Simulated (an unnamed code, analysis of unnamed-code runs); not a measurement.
**The vacancy V_O (site 2) in Li3VO4 (Pmn2_1) at charge +1**

Wanted: the geometry of V_O (site 2) at charge +1 in Li3VO4 (Pmn2_1), and the states that it brings. We take a cell of 64 host atoms with 1 O taken out.

Program: the unnamed code. Level of theory: plane-wave PAW DFT, r2SCAN; relaxation and single points of a defect supercell at fixed charge in a uniform background. Results are calculated unless marked as measured.

## (1) Starting point

The cell holds 63 atoms: 24 Li, 8 V and 31 O. Its edges and angles: a = 9.645 Å, b = 9.645 Å, c = 9.645 Å, α = 98.7°, β = 111.7°, γ = 118.6°. It derives from Li3VO4 (space group Pmn2_1). Nearest the centre at fractional (0.370, 0.555, 0.316): V30 at 1.71 Å, Li10 at 1.96 Å, Li5 at 1.96 Å, Li20 at 1.98 Å, O62 at 2.78 Å, O45 at 2.82 Å, O50 at 2.82 Å, Li17 at 2.96 Å. The cell carries charge +1.

Known beforehand: the electronic dielectric constant, (3.25, 3.13, 3.33), and the static one, (6.65, 6.29, 7.70), from a response run on this crystal (DFPT, PBEsol) at that run's own cell.

The cell's shortest repeat is 9.6 Å.

The total moment is held at 1 μB.

## (2) Relaxation, r2SCAN

Random displacements of about 0.08 Å break the site symmetry at the start, so that the relaxation can reach a distorted minimum if there is one. Forces are taken at the zone centre alone. The cell holds 1 electron fewer than the neutral one, with a uniform background that keeps it neutral on the whole. The electron count is odd, so at least one spin is unpaired; this run locks the moment at 1 μB.

qp1_M1.relax_smeared/input.yaml

```yaml
crystal:
  lattice:
    - [-6.2844869, 5.41217484, 4.92432157]
    - [6.2844869, -5.41217484, 4.92432157]
    - [6.2844869, 5.41217484, -4.92432157]
  atoms:
    - { symbol: Li, position: [0.33880378, 0.1286478, 0.4576723] }
    - { symbol: Li, position: [0.33880378, 0.6286478, 0.9576723] }
    - { symbol: Li, position: [0.83880378, 0.1286478, 0.9576723] }
    - { symbol: Li, position: [0.83880378, 0.6286478, 0.4576723] }
    - { symbol: Li, position: [0.42097551, 0.38113148, 0.2923277] }
    - { symbol: Li, position: [0.42097551, 0.88113148, 0.7923277] }
    - { symbol: Li, position: [0.92097551, 0.38113148, 0.7923277] }
    - { symbol: Li, position: [0.92097551, 0.88113148, 0.2923277] }
    - { symbol: Li, position: [0.42097551, 0.1286478, 0.03984402] }
    - { symbol: Li, position: [0.42097551, 0.6286478, 0.53984402] }
    - { symbol: Li, position: [0.92097551, 0.1286478, 0.53984402] }
    - { symbol: Li, position: [0.92097551, 0.6286478, 0.03984402] }
    - { symbol: Li, position: [0.33880378, 0.38113148, 0.71015598] }
    - { symbol: Li, position: [0.33880378, 0.88113148, 0.21015598] }
    - { symbol: Li, position: [0.83880378, 0.38113148, 0.21015598] }
    - { symbol: Li, position: [0.83880378, 0.88113148, 0.71015598] }
    - { symbol: Li, position: [0.08879909, 0.25507527, 0.33372382] }
    - { symbol: Li, position: [0.08879909, 0.75507527, 0.83372382] }
    - { symbol: Li, position: [0.58879909, 0.25507527, 0.83372382] }
    - { symbol: Li, position: [0.58879909, 0.75507527, 0.33372382] }
    - { symbol: Li, position: [0.17135144, 0.25507527, 0.91627618] }
    - { symbol: Li, position: [0.17135144, 0.75507527, 0.41627618] }
    - { symbol: Li, position: [0.67135144, 0.25507527, 0.41627618] }
    - { symbol: Li, position: [0.67135144, 0.75507527, 0.91627618] }
    - { symbol: V, position: [0.08542571, 0.00055378, 0.08487193] }
    - { symbol: V, position: [0.08542571, 0.50055378, 0.58487193] }
    - { symbol: V, position: [0.58542571, 0.00055378, 0.58487193] }
    - { symbol: V, position: [0.58542571, 0.50055378, 0.08487193] }
    - { symbol: V, position: [0.16568185, 0.00055378, 0.66512807] }
    - { symbol: V, position: [0.16568185, 0.50055378, 0.16512807] }
    - { symbol: V, position: [0.66568185, 0.00055378, 0.16512807] }
    - { symbol: V, position: [0.66568185, 0.50055378, 0.66512807] }
    - { symbol: O, position: [0.215324, 0.16780963, 0.27225505] }
    - { symbol: O, position: [0.215324, 0.66780963, 0.77225505] }
    - { symbol: O, position: [0.715324, 0.16780963, 0.77225505] }
    - { symbol: O, position: [0.715324, 0.66780963, 0.27225505] }
    - { symbol: O, position: [0.41329256, 0.32699983, 0.08629273] }
    - { symbol: O, position: [0.41329256, 0.82699983, 0.58629273] }
    - { symbol: O, position: [0.91329256, 0.32699983, 0.58629273] }
    - { symbol: O, position: [0.91329256, 0.82699983, 0.08629273] }
    - { symbol: O, position: [0.215324, 0.44306896, 0.54751438] }
    - { symbol: O, position: [0.215324, 0.94306896, 0.04751438] }
    - { symbol: O, position: [0.715324, 0.44306896, 0.04751438] }
    - { symbol: O, position: [0.715324, 0.94306896, 0.54751438] }
    - { symbol: O, position: [0.14555458, 0.44306896, 0.97774495] }
    - { symbol: O, position: [0.14555458, 0.94306896, 0.47774495] }
    - { symbol: O, position: [0.64555458, 0.44306896, 0.47774495] }
    - { symbol: O, position: [0.64555458, 0.94306896, 0.97774495] }
    - { symbol: O, position: [0.14555458, 0.16780963, 0.70248562] }
    - { symbol: O, position: [0.14555458, 0.66780963, 0.20248562] }
    - { symbol: O, position: [0.64555458, 0.16780963, 0.20248562] }
    - { symbol: O, position: [0.64555458, 0.66780963, 0.70248562] }
    - { symbol: O, position: [0.37026709, 0.05461125, 0.81565584] }
    - { symbol: O, position: [0.37026709, 0.55461125, 0.31565584] }
    - { symbol: O, position: [0.87026709, 0.05461125, 0.31565584] }
    - { symbol: O, position: [0.87026709, 0.55461125, 0.81565584] }
    - { symbol: O, position: [0.4889554, 0.05461125, 0.43434416] }
    - { symbol: O, position: [0.4889554, 0.55461125, 0.93434416] }
    - { symbol: O, position: [0.9889554, 0.05461125, 0.93434416] }
    - { symbol: O, position: [0.9889554, 0.55461125, 0.43434416] }
    - { symbol: O, position: [0.4907071, 0.32699983, 0.66370727] }
    - { symbol: O, position: [0.4907071, 0.82699983, 0.16370727] }
    - { symbol: O, position: [0.9907071, 0.32699983, 0.16370727] }
    - { symbol: O, position: [0.9907071, 0.82699983, 0.66370727] }
  supercell: [1, 1, 1]
  defects: [{ vacancy: 53 }]
total_charge: 1
basis:
  ecutwfc: 500
  xc_grid: 2
hamiltonian:
  xc: r2scan
kpoints:
  mp_grid: { grid: [1, 1, 1] }
magnetization:
  spin_polarized: true
  initial_magnetization: 1
  spin_locking: { lock_magnetization: hard }
scf:
  occupations: { method: fermi_dirac, width: 0.01 }
  max_iter: 80
output:
  forces: true
  charged_corrections: { epsilon: [3.25, 3.13, 3.33], static_epsilon: [6.65, 6.29, 7.7] }
relax:
  f_tol: 0.01
  max_steps: 80
  random_displacement: { amplitude: 0.08, seed: 7 }
checkpoint:
  write: "../qp1_M1.relax_smeared.run"
  compress: false
  write_wavefunctions: true
  write_every: 100000
```

On the command line:

```sh
> dft run input.yaml --threads 4 --pin off --max-ram 7536MiB --backend cpu --events-out ev --progress --plain --runs-dir out
```

Numbers of over 12 decimals in the logs are rounded to 6 here.

What it wrote:

```text
[... repeated set-up lines and file paths are left out, and long positions are rounded to six places ...]
Warning: This run holds its total moment fixed (magnetization.spin_locking.lock_magnetization: hard) and mixes its density by anderson or broyden (scf.mixing.algorithm, typed or taken by auto). [...]
Engine: dft, x86_64-unknown-linux-gnu
Pseudopotentials: kind: paw
Pseudopotential: Li, paw, valence charge 3, recommended cutoff 500 eV (meta_gga), Li.paw
Pseudopotential: V, paw, valence charge 13, recommended cutoff 500 eV (meta_gga), V.paw
Pseudopotential: O, paw, valence charge 6, recommended cutoff 500 eV (meta_gga), O.paw
Functional definition: r2SCAN
  parameter k0 = 0.174
  parameter k1 = 0.065
  parameter a1 = 4.9479
  exchange = r2scan_x(k0 = k0, k1 = k1, a1 = a1)
  correlation = r2scan_c
Crystal: 63 atoms, lattice volume = 669.959 Å³
Basis set: ecut = 500 eV, 16981 PW (Γ), exchange–correlation on 144×144×144 points (8 copies of the dense FFT grid, shifted against one another)
Bands: 244, of which v1, the nominal top of the filled ones, is band 181 counted from 1 (180 counted from 0)
Symmetry: 1 space group operations
k-points: 1
Non-local potential: Li, projectors of the file, l = 0: 3, l = 1: 2, l = 2: 1
Non-local potential: V, projectors of the file, l = 0: 3, l = 1: 2, l = 2: 3, l = 3: 1
Non-local potential: O, projectors of the file, l = 0: 2, l = 1: 2, l = 2: 1
PAW form: soft (Blöchl's): semilocal exchange-correlation on the pseudo side does not see the compensation charge
PAW frozen core: V, regenerated for the run's functional (the file was generated under x = pbe(κ = 0.804, μ = 0.219515), c = pbe(β = 0.066725))
PAW frozen core: O, regenerated for the run's functional (the file was generated under x = pbe(κ = 0.804, μ = 0.219515), c = pbe(β = 0.066725))
PAW one-centre angular grid: Li, 302 points (default); XC on 327 of its mesh's 2665 points in the sphere
PAW one-centre angular grid: V, 590 points (default); XC on 160 Gauss nodes
PAW one-centre angular grid: O, 302 points (default); XC on 160 Gauss nodes
Initial density: superposition of atomic densities (chi_scale 0.1, normalization cell, long waves kept (reshape's long-wave potential 0.27 eV rms))
Starting moments: Σ|m| = 1 μB on 63 of 63 sites
Initial wavefunctions: pseudopotential atomic-orbital guess
Functional: x = r2scan, c = r2scan; τ floored in thin density (d = 2e-4 eV/Å³)
SCF iter   1: F=—  HF=-45864.847030 eV  |F-HF|=—  |Δ(HF+E_count)|=         —  Δρ=3.45e-2 (↑3.45e-2 ↓3.34e-2)  dr2=3.35e1  dr2_τ=8.20e-1  dr2_m=1.11e-1  M=1.000 μB ∫|m|=1.028 μB  β_m=1.00  ethr=3.10e-3  ⟨swp⟩=5.0  Hψ=1582  notcnv=0  defer=34
preconditioner: auto → Resta (q_TF=auto, 2.461 Å⁻¹)  ε∞=4.5  [insulator: Δε(μ)=0.253 eV  Ē_g=12.149 eV  σ=0.010 eV  W_gap=1.00  n_scr=170 (ndim 8)  ℏωp=22.6 eV  f_vac=0.000  D(μ)=0.00/eV (n_scr^D=0)  ε∞_Penn≈4.5]
spin=Collinear: Resta preconditioning applied to the charge; magnetization (m = ρ↑ − ρ↓) channel mixes plain (no charge-response kernel on spin).
SCF iter   2: F=—  HF=-45909.615018 eV  |F-HF|=—  |Δ(HF+E_count)|=    4.48e1  Δρ=2.13e-2 (↑2.13e-2 ↓2.12e-2)  dr2=1.34e1  dr2_τ=9.15e-2  dr2_m=1.28e-2  M=1.000 μB ∫|m|=1.093 μB  β_m=1.00  ethr=3.10e-3  ⟨swp⟩=2.0  Hψ=901  notcnv=0  defer=115  κ⁻¹=1.0e0(r=1)
SCF iter   3: F=—  HF=-45949.273983 eV  |F-HF|=—  |Δ(HF+E_count)|=    3.97e1  Δρ=1.28e-2 (↑1.28e-2 ↓1.28e-2)  dr2=4.95e0  dr2_τ=7.72e-2  dr2_m=1.63e-3  M=1.000 μB ∫|m|=1.084 μB  β_m=1.00  ethr=3.10e-3  ⟨swp⟩=3.0  Hψ=856  notcnv=0  defer=115  κ⁻¹=5.4e-2(r=2)
SCF iter   4: F=—  HF=-45964.197727 eV  |F-HF|=—  |Δ(HF+E_count)|=    1.49e1  Δρ=6.89e-3 (↑6.81e-3 ↓6.89e-3)  dr2=1.35e0  dr2_τ=1.01e-2  dr2_m=4.83e-3  M=1.000 μB ∫|m|=1.067 μB  β_m=1.00  ethr=1.37e-3  ⟨swp⟩=2.5  Hψ=774  notcnv=0  defer=112  κ⁻¹=1.6e-2(r=3)
SCF iter   5: F=—  HF=-45964.657741 eV  |F-HF|=—  |Δ(HF+E_count)|=   4.60e-1  Δρ=4.04e-3 (↑4.02e-3 ↓4.04e-3)  dr2=3.60e-1  dr2_τ=4.92e-3  dr2_m=4.94e-4  M=1.000 μB ∫|m|=1.108 μB  β_m=1.00  ethr=3.73e-4  ⟨swp⟩=3.0  Hψ=812  notcnv=0  defer=110  κ⁻¹=4.4e-3(r=4)
SCF iter   6: F=—  HF=-45964.725031 eV  |F-HF|=—  |Δ(HF+E_count)|=   6.73e-2  Δρ=1.45e-3 (↑1.45e-3 ↓1.39e-3)  dr2=4.80e-2  dr2_τ=6.17e-4  dr2_m=4.64e-4  M=1.000 μB ∫|m|=1.179 μB  β_m=1.00  ethr=9.99e-5  ⟨swp⟩=2.5  Hψ=544  notcnv=0  defer=110  κ⁻¹=1.1e-3(r=5)
SCF iter   7: F=—  HF=-45964.825535 eV  |F-HF|=—  |Δ(HF+E_count)|=         —  Δρ=7.04e-4 (↑7.04e-4 ↓6.72e-4)  dr2=9.01e-3  dr2_τ=1.59e-4  dr2_m=1.81e-4  M=1.000 μB ∫|m|=1.228 μB  β_m=1.00  ethr=1.33e-5  ⟨swp⟩=3.5  Hψ=868  notcnv=0  defer=110
Mixer restart at iter 7: flushing history
SCF iter   8: F=—  HF=-45964.837962 eV  |F-HF|=—  |Δ(HF+E_count)|=   1.24e-2  Δρ=5.49e-4 (↑5.49e-4 ↓5.28e-4)  dr2=6.69e-3  dr2_τ=8.13e-5  dr2_m=2.07e-5  M=1.000 μB ∫|m|=1.235 μB  β_m=1.00  ethr=2.49e-6  ⟨swp⟩=2.0  Hψ=505  notcnv=0  defer=110  κ⁻¹=1.0e0(r=1)
SCF iter   9: F=—  HF=-45964.852782 eV  |F-HF|=—  |Δ(HF+E_count)|=   1.48e-2  Δρ=2.77e-4 (↑2.42e-4 ↓2.77e-4)  dr2=2.17e-3  dr2_τ=1.35e-5  dr2_m=2.46e-5  M=1.000 μB ∫|m|=1.241 μB  β_m=1.00  ethr=1.85e-6  ⟨swp⟩=2.0  Hψ=696  notcnv=0  defer=110  κ⁻¹=5.8e-2(r=2)
SCF iter  10: F=—  HF=-45964.853024 eV  |F-HF|=—  |Δ(HF+E_count)|=   2.42e-4  Δρ=1.17e-4 (↑1.17e-4 ↓1.17e-4)  dr2=2.11e-4  dr2_τ=6.73e-6  dr2_m=1.23e-6  M=1.000 μB ∫|m|=1.235 μB  β_m=1.00  ethr=6.02e-7  ⟨swp⟩=2.0  Hψ=866  notcnv=0  defer=110  κ⁻¹=2.5e-3(r=3)
SCF iter  11: F=—  HF=-45964.853443 eV  |F-HF|=—  |Δ(HF+E_count)|=   4.19e-4  Δρ=6.17e-5 (↑6.17e-5 ↓5.86e-5)  dr2=7.49e-5  dr2_τ=1.35e-6  dr2_m=6.24e-7  M=1.000 μB ∫|m|=1.236 μB  β_m=1.00  ethr=5.83e-8  ⟨swp⟩=2.0  Hψ=866  notcnv=0  defer=110  κ⁻¹=1.7e-3(r=4)
SCF iter  12: F=—  HF=-45964.853602 eV  |F-HF|=—  |Δ(HF+E_count)|=   1.59e-4  Δρ=2.40e-5 (↑2.40e-5 ↓2.31e-5)  dr2=1.82e-5  dr2_τ=1.61e-7  dr2_m=2.65e-8  M=1.000 μB ∫|m|=1.236 μB  β_m=1.00  ethr=2.07e-8  ⟨swp⟩=2.0  Hψ=866  notcnv=0  defer=110  κ⁻¹=4.6e-4(r=5)
SCF iter  13: F=—  HF=-45964.853619 eV  |F-HF|=—  |Δ(HF+E_count)|=   1.73e-5  Δρ=1.53e-5 (↑1.53e-5 ↓1.53e-5)  dr2=7.81e-6  dr2_τ=6.66e-8  dr2_m=4.31e-8  M=1.000 μB ∫|m|=1.236 μB  β_m=1.00  ethr=5.05e-9  ⟨swp⟩=2.0  Hψ=739  notcnv=0  defer=110  κ⁻¹=1.7e-4(r=6)
SCF iter  14: F=—  HF=-45964.853622 eV  |F-HF|=—  |Δ(HF+E_count)|=   2.91e-6  Δρ=5.65e-6 (↑5.65e-6 ↓4.76e-6)  dr2=5.31e-7  dr2_τ=1.15e-8  dr2_m=3.85e-8  M=1.000 μB ∫|m|=1.236 μB  β_m=1.00  ethr=2.16e-9  ⟨swp⟩=2.0  Hψ=834  notcnv=0  defer=110  κ⁻¹=3.4e-5(r=7)
[...]
SCF iter   3: F=—  HF=-45968.919454 eV  |F-HF|=—  |Δ(HF+E_count)|=   2.14e-5  Δρ=4.38e-5 (↑4.38e-5 ↓4.38e-5)  dr2=3.41e-5  dr2_τ=7.80e-7  dr2_m=3.45e-8  M=1.000 μB ∫|m|=1.249 μB  β_m=1.00  ethr=2.88e-8  ⟨swp⟩=1.0  Hψ=488  notcnv=0  defer=117  κ⁻¹=4.6e-2(r=2)
SCF iter   4: F=—  HF=-45968.919464 eV  |F-HF|=—  |Δ(HF+E_count)|=   9.98e-6  Δρ=1.32e-5 (↑1.32e-5 ↓1.31e-5)  dr2=4.29e-6  dr2_τ=4.11e-8  dr2_m=1.39e-8  M=1.000 μB ∫|m|=1.249 μB  β_m=1.00  ethr=9.45e-9  ⟨swp⟩=2.0  Hψ=830  notcnv=0  defer=117  κ⁻¹=1.5e-3(r=3)
SCF iter   5: F=—  HF=-45968.919465 eV  |F-HF|=—  |Δ(HF+E_count)|=   1.15e-6  Δρ=5.26e-6 (↑5.10e-6 ↓5.26e-6)  dr2=7.65e-7  dr2_τ=1.04e-8  dr2_m=6.00e-9  M=1.000 μB ∫|m|=1.249 μB  β_m=1.00  ethr=1.19e-9  ⟨swp⟩=2.0  Hψ=808  notcnv=0  defer=117  κ⁻¹=3.6e-4(r=4)
SCF iter   6: F=—  HF=-45968.919465 eV  |F-HF|=—  |Δ(HF+E_count)|=   2.96e-7  Δρ=3.47e-6 (↑3.41e-6 ↓3.47e-6)  dr2=2.73e-7  dr2_τ=6.00e-9  dr2_m=3.75e-10  M=1.000 μB ∫|m|=1.249 μB  β_m=1.00  ethr=2.12e-10  ⟨swp⟩=2.0  Hψ=809  notcnv=0  defer=117  κ⁻¹=8.4e-5(r=5)
SCF iter   7: F=—  HF=-45968.919465 eV  |F-HF|=—  |Δ(HF+E_count)|=   1.67e-7  Δρ=1.26e-6 (↑1.15e-6 ↓1.26e-6)  dr2=3.71e-8  dr2_τ=5.23e-10  dr2_m=4.79e-10  M=1.000 μB ∫|m|=1.249 μB  β_m=1.00  ethr=7.55e-11  ⟨swp⟩=2.0  Hψ=838  notcnv=0  defer=117  κ⁻¹=1.5e-5(r=6)
SCF iter   8: F=-45968.919465 eV  HF=-45968.919465 eV  |F-HF|=1.52e-8  |Δ(HF+E_count)|=   1.37e-8  Δρ=1.09e-6 (↑1.09e-6 ↓1.09e-6)  dr2=2.90e-8  dr2_τ=4.16e-10  dr2_m=7.64e-11  M=1.000 μB ∫|m|=1.249 μB  ethr=1.03e-11  ⟨swp⟩=1.0  Hψ=1313  notcnv=0
SCF 7 converged in 8 iterations: F = -45968.919465 eV  dr2 = 2.90e-8
relax step   7: F+E_penalty+E_count = -45968.91946534 eV  Δ(F+E_penalty+E_count) = -1.032e-4 eV  max|allowed force component| = 3.261e-3 eV/Å  Δτ_max = 0.0081 Å  (8 SCF iters, accepted)
NSCF: frozen V_eff on 1 k-points
the band table was solved once a step of the walk had ended and its energy, with any forces and stress, was formed, with the checks that follow a solve (1839 applications of the Hamiltonian). They found nothing against the state; [...]
iter 1 solved again at ethr=2.78e-12 eV; its pass at ethr=3.10e-3 eV (dr2=1.00e-8 eV) is discarded
SCF iter   1: F=—  HF=-45968.919465 eV  |F-HF|=—  |Δ(HF+E_count)|=         —  Δρ=7.65e-7 (↑7.59e-7 ↓7.65e-7)  dr2=1.10e-8  dr2_τ=1.78e-10  dr2_m=7.04e-11  M=1.000 μB ∫|m|=1.249 μB  β_m=1.00  ethr=2.78e-12  ⟨swp⟩=2.0  Hψ=1706  notcnv=0
SCF iter   2: F=-45968.919465 eV  HF=-45968.919465 eV  |F-HF|=8.81e-9  |Δ(HF+E_count)|=   4.61e-9  Δρ=8.09e-7 (↑8.05e-7 ↓8.09e-7)  dr2=1.72e-8  dr2_τ=2.46e-10  dr2_m=1.07e-11  M=1.000 μB ∫|m|=1.249 μB  ethr=2.78e-12  ⟨swp⟩=1.0  Hψ=1216  notcnv=0
SCF 8 converged in 2 iterations: F = -45968.919465 eV  dr2 = 1.72e-8
NSCF: frozen V_eff on 1 k-points
the band table was solved once a step of the walk had ended and its energy, with any forces and stress, was formed, with the checks that follow a solve (1483 applications of the Hamiltonian). They found nothing against the state; [...]
SCF converged after 2 iterations
Stability not checked: this state was not tested for a lower state beside it, because the mixer in use, unlike msr1, does not test its closes by its own steps (another_mixer; see scf.mixing.algorithm and scf.lower_state_search)
Magnetization: 1.0000 μB (181.0000 up, 180.0000 down)
Absolute magnetization: 1.2502 μB (∫|ρ↑−ρ↓|, with the PAW one-centre terms)
Spin contamination: 0.0081 ħ² per cell (⟨S²⟩ above its minimum at these occupations)
Per-site moments (μB) at R_I (Å): [(3.3571072590470196e-5, 0.800640), (-8.978820800298685e-5, 0.799169), (-0.000135368, 0.801715), [... 60 left out ...]
Free energy (F): -45968.919465 eV
Harris-Foulkes:  -45968.919465 eV  (|F-HF|=8.81e-9)
Internal energy: -45968.919465 eV  (E = F + TS)
E sigma→0 (E₀):  -45968.919465 eV
Fermi energy:    5.262769 (↑ 5.388108, ↓ 4.491230) eV
--- Per-component energies (eV) ---
  E_band       = -5326.152903
  E_kinetic    = 8706.307453
  E_local      = -29344.816459  (includes V_loc(G=0)·N_el)
  E_nonlocal   = 262.976886
  E_hartree    = 11485.234888
  E_xc         = -3552.616039
  E_vxc        = -5142.498143  (∫ρ·V_xc dr)
  E_paw        = -14428.455021  (= ΣΔE_a)
  E_vpaw       = -3122.612133  (= ΣTr[D̂ρ^β])
  E_aug_tail   = 0.031718  (compensation charges beyond the density's cutoff)
  E_vtau       = 343.991523  (kinetic-family band-sum trace: ∫τ·v_τ [+ j·A + Jᵃ·Aᵃ] dr)
  E_ewald      = -19094.466476
  E_core_change = -3.116416  (= ΣΔE_core)
  E_smearing   = -0.000000  (= −TS)
  E_closure    = -0.000000  (closes the sum)
  E_deformation_potential = 14.882484  (in the stress; not in F)
  Σ components = -45968.919465   (vs F -45968.919465, Δ=0.00e0)
--- Forces (eV/Å), atoms counted from 1 ---
  atom   1  Li    -0.00036298    -0.00032438     0.00003908
  atom   2  Li    -0.00007206     0.00002325    -0.00004161
  [... 2 atoms left out ...]
  atom   5  Li     0.00049986    -0.00147490    -0.00030909
  [... 4 atoms left out ...]
  atom  10  Li    -0.00046690    -0.00160010    -0.00039974
  [... 6 atoms left out ...]
  atom  17  Li    -0.00020868    -0.00155125     0.00049925
  [... 2 atoms left out ...]
  atom  20  Li     0.00001608     0.00242123    -0.00037848
  [... 9 atoms left out ...]
  atom  30  V     -0.00116973     0.00120838    -0.00233717
  [... 7 atoms left out ...]
  atom  38  O      0.00028488    -0.00003031     0.00096274
  [... 6 atoms left out ...]
  atom  45  O     -0.00003747    -0.00040282     0.00021961
  [... 4 atoms left out ...]
  atom  50  O      0.00076973    -0.00081053     0.00050249
  [... 10 atoms left out ...]
  atom  61  O     -0.00003602    -0.00164513    -0.00112662
  atom  62  O      0.00021868     0.00023316     0.00044566
  [... 1 atom left out ...]
  max |Σ_I F_I| component: 1.01e-3 eV/Å
--- Charged-cell corrections in eV (Makov–Payne, q = +1.000 e, ε = [6.650, 6.290, 7.700]) ---
  F (periodic)     = -45968.919465  (uncorrected; the corrections below are reported, never added to it)
  E_corr1          = +0.345743  (monopole, q²α_M/2ε̄L, of the cell on which ε is isotropic)
  F Makov-Payne    = -45968.573722  (F + E_corr1; no measured alignment; for a localised charge, not one spread in a band: unchecked)
  no potential alignment in this run, which stands beside a crystal: run the host's input off dft write-host-input, and read the two finished runs by dft place-levels (neither reads a slab, a wire or a sheet, whose cell leaves a vacuum)
--- Band table (eV) ---
  k-point 0 ↑: bands = ["-63.1825", "-62.9827", "-62.9287", "-62.9286", [... 236 left out ...] "13.8383", "14.0772", "14.1797", "14.2838"]
  k-point 0 ↓: bands = ["-62.9795", "-62.9282", "-62.9281", "-62.9147", [... 236 left out ...] "13.8332", "14.1002", "14.2841", "14.3067"]
--- Relaxed structure (7 steps of the walk, 7 accepted, 0 SCFs on fresh bases) ---
  F+E_penalty+E_count = -45968.91946534 eV   max|allowed force component| = 3.261e-3 eV/Å
  atoms:
    - { symbol: Li, position: [0.336974, 0.127841, 0.458998] }
    - { symbol: Li, position: [0.337391, 0.629232, 0.953280] }
    [... 2 atoms left out ...]
    - { symbol: Li, position: [0.427005, 0.349450, 0.288219] }
    [... 4 atoms left out ...]
    - { symbol: Li, position: [0.427026, 0.639887, 0.578623] }
    [... 6 atoms left out ...]
    - { symbol: Li, position: [0.080755, 0.245857, 0.335992] }
    [... 2 atoms left out ...]
    - { symbol: Li, position: [0.650403, 0.813244, 0.338230] }
    [... 9 atoms left out ...]
    - { symbol: V, position: [0.140441, 0.495216, 0.146314] }
    [... 7 atoms left out ...]
    - { symbol: O, position: [0.410562, 0.825150, 0.583685] }
    [... 6 atoms left out ...]
    - { symbol: O, position: [0.144073, 0.442250, 0.972566] }
    [... 4 atoms left out ...]
    - { symbol: O, position: [0.144075, 0.672594, 0.202905] }
    [... 10 atoms left out ...]
    - { symbol: O, position: [0.483554, 0.824905, 0.159730] }
    - { symbol: O, position: [0.989060, 0.324789, 0.165358] }
    [... 1 atom left out ...]
```

Elapsed: 1.9 min, on 4 threads of Intel Xeon Platinum 8488C (Sapphire Rapids), shared host; peak memory 1.9 GiB.

(Continued in part 2 of 2.)

[Logs are printed without paths, hosts, clocks, repeated set-up lines and the standing remarks that a program may print on its own settings, such as how far it seeks lower states.]

[Hosts, paths, dates, database ids (printed as entryN), source tags and the programs' standing remarks are cut or masked in the printed files.]

[A defect's name tells the site on which it was built; relaxed atoms can leave that site.]

[For some hosts the program warned that the k-mesh of the response run may be too coarse for force constants and the static dielectric constant; such warnings are not shown here.]
